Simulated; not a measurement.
**Zr2Ni (I4/mcm): Migdal–Eliashberg transition temperature**

Aim: the phonon-mediated transition temperature of Zr2Ni (I4/mcm) at ambient pressure, over a range of μ*. The cell shown first is a relaxed one, from steps not shown here.

Program: an electronic-structure code. Level of theory: DFT LDA, scalar-relativistic, plane waves, PAW; PAW set soft_1. Results are calculated unless marked as measured.

**Measured values to reproduce.**

For NiZr2 (bulk crystal), “Specific heat analyses on optical-phonon-derived uniaxial negative thermal expansion system TrZr2 (Tr = Fe and Co1-xNix)” (2024, arxiv:2406.18291) quotes earlier work: superconducting transition temperature (earlier experiment) 1.6 K.

### 1. The cell after earlier relaxation steps

The structure is tetragonal, space group I4/mcm (No. 140). The conventional cell has a = 6.366 Å, b = 6.366 Å, c = 5.080 Å, α = 90.00°, β = 90.00°, γ = 90.00°. Nearest to Zr lie 4 Ni at 2.70 Å and 3 Zr at 2.93 to 2.98 Å. Nearest to Ni lie 2 Ni at 2.54 Å and 8 Zr at 2.70 Å. Farther neighbours are not listed.

As a file:

```cif
data_structure
_symmetry_space_group_name_H-M 'P 1'
_symmetry_Int_Tables_number 1
_cell_length_a 5.1686
_cell_length_b 5.1686
_cell_length_c 5.1686
_cell_angle_alpha 103.974
_cell_angle_beta 103.974
_cell_angle_gamma 121.133
_cell_volume 102.93
loop_
_atom_site_label
_atom_site_type_symbol
_atom_site_fract_x
_atom_site_fract_y
_atom_site_fract_z
_atom_site_occupancy
Zr1 Zr 0.66297 0.16297 0.82594 1
Zr2 Zr 0.16297 0.33703 0.50000 1
Zr3 Zr 0.33703 0.83703 0.17406 1
Zr4 Zr 0.83703 0.66297 0.50000 1
Ni5 Ni 0.25000 0.25000 0.00000 1
Ni6 Ni 0.75000 0.75000 0.00000 1
```

### 2. Resistivity: q 2×2×2, k 6×6×6, scattering 8×8×8

The run that gives the couplings also evaluates McMillan's and Allen and Dynes's formulas and, where asked, the Eliashberg equations, over a range of μ*.

Contents of input.yaml:

```yaml
crystal:
  lattice:
    - [-3.1830163741, 3.1830163741, 2.5398883523]
    - [3.1830163741, -3.1830163741, 2.5398883523]
    - [3.1830163741, 3.1830163741, -2.5398883523]
  atoms:
    - { symbol: Zr, position: [0.6629681653, 0.1629681653, 0.8259363306] }
    - { symbol: Zr, position: [0.1629681653, 0.3370318347, 0.5] }
    - { symbol: Zr, position: [0.3370318347, 0.8370318347, 0.1740636694] }
    - { symbol: Zr, position: [0.8370318347, 0.6629681653, 0.5] }
    - { symbol: Ni, position: [0.25, 0.25, 0.0] }
    - { symbol: Ni, position: [0.75, 0.75, 0.0] }
kpoints:
  mp_grid: { grid: [6, 6, 6] }
hamiltonian:
  xc: lda
  pseudopotentials: { kind: paw, paw: { folder: soft_1 }, xc_functional: pbe }
scf:
  occupations: { method: methfessel_paxton, width: 0.2 }
output:
  eigenvalues: true
phonons:
  method: dfpt
  qmesh: [2, 2, 2]
  temperatures: { t_max: 1000, t_step: 50 }
  qpath:
    path:
      - [[0.0, 0.0, 0.0], [0.0, 0.0, 0.5], [-0.5, 0.5, 0.5], [0.0, 0.0, 0.0], [0.40918111, 0.40918111, -0.40918111]]
      - [[-0.40918111, 0.59081889, 0.40918111], [-0.5, 0.5, 0.5]]
      - [[0.0, 0.0, 0.5], [0.25, 0.25, 0.25], [0.0, 0.5, 0.0], [0.0, 0.0, 0.0]]
    npoints: 10
  electrical_resistivity:
    mesh: [8, 8, 8]
    temperatures: [20.0, 50.0, 80.0, 100.0, 150.0, 200.0, 273.0, 300.0, 400.0, 500.0, 600.0, 800.0]
  superconductivity: { mesh: [8, 8, 8] }
```

Started as:

```bash
> dft run input.yaml --threads 8 --pin off --max-ram 20480MiB --backend cpu --events-out ev --progress --plain --runs-dir out
```

Planned after this: resistivity: scattering mesh 16×16×16. Settings of the main run: cutoff 420 eV, 6×6×6 k-mesh, Methfessel-Paxton occupations, smearing width 0.2 eV, 16×16×16 scattering mesh, 2×2×2 q-mesh, PAW set soft 1.

In doubt: the program doubts the meshes or the phonons of the coupling sums, which bears on λ, Tc and transport values.

**Question.** What will these runs give for the meshes and coupling constant λ?

In the last run (LDA, q 2×2×2, k 6×6×6, scattering 16×16×16), with λ = 0.76 and ħω_log = 14.2 meV, Tc at μ* = 0.13 is 5.6 K by McMillan's formula, 5.8 K by Allen and Dynes's and 5.7 K by the anisotropic Eliashberg equations. Raising μ* from 0.10 to 0.16 lowers the Allen–Dynes value from 7.3 to 4.4 K. The mean gap at a quarter of Tc gives 2Δ/k_B Tc = 3.53, against 3.53 in weak-coupling theory.

```
meshes                                 : q 2×2×2, k 6×6×6, scattering 16×16×16
coupling constant λ                    : 0.764
log mean phonon energy ħω_log          : 14.2 meV
Allen–Dynes Tc at μ* = 0.1             : 7.31 K
Allen–Dynes Tc at μ* = 0.13            : 5.77 K
anisotropic Eliashberg Tc at μ* = 0.1  : 7.3 K
anisotropic Eliashberg Tc at μ* = 0.13 : 5.67 K
```

The gap spreads from 0.66 to 1.0 meV over nine tenths of the Fermi surface. By the run's own test λ is not converged in the fine mesh: it moves by 9 % between the two finest. The run's transport test calls it not converged in the mesh; ρ(300 K) moves by 16 % in the component that moves most. λ of these runs moves by 3 to 9 % between their two finest meshes, and Tc by more, so small gaps between the runs or to the measured value rank nothing. In 2 of the runs shown, the last among them, the interpolated phonons dip below zero somewhere, which the program warns of. The runs are not spin-polarised; where the real material orders magnetically, these values do not describe it. These meshes are coarse. Over the runs, λ takes the values 0.698 and 0.764, in the order shown. μ* is a typed number, phonons are harmonic, and spin fluctuations are left out; at μ* = 0.13 McMillan's formula turns 1 % in λ into about 2.5 % in Tc.

Computed beside measured:

| quantity | measured | Allen–Dynes, LDA, q 2×2×2, fine 8×8×8 | Eliashberg, LDA, q 2×2×2, fine 8×8×8 | Allen–Dynes, LDA, q 2×2×2, fine 16×16×16 | Eliashberg, LDA, q 2×2×2, fine 16×16×16 |
| --- | --- | --- | --- | --- | --- |
| superconducting transition temperature (μ* = 0.13) (kelvin) | 1.6 | 4.59 (+186.9 %) | 4.48 (+180.0 %) | 5.77 (+260.6 %) | 5.67 (+254.4 %) |

Measured values from arxiv:2406.18291 (2024).

How well it matches: For the superconducting transition temperature, of the levels listed nearest comes Eliashberg, LDA, q 2×2×2, fine 8×8×8 (+180.0 %) and farthest Allen–Dynes, LDA, q 2×2×2, fine 16×16×16 (+260.6 %). The magnetic state of these runs (no moments) need not be that of the sample, so the match is not graded. Limits of convergence are named above.

Measured cost of the runs behind these results (DFPT phonons and electron-phonon coupling, LDA, Zr2Ni, 6 atoms, k-mesh 6×6×6, cutoff 420 eV, q-mesh 2×2×2), all on 8 threads of Arm Neoverse V2, shared host:

| dense mesh | wall time |
| --- | --- |
| 8×8×8 | 8.3 min |
| 16×16×16 | 12 min |

[Logs are printed without paths, hosts, clocks, repeated set-up lines and the standing remarks that a program may print on its own settings, such as how far it seeks lower states.]

[Hosts, paths, dates, database ids (printed as entryN), source tags and the programs' standing remarks are cut or masked in the printed files.]
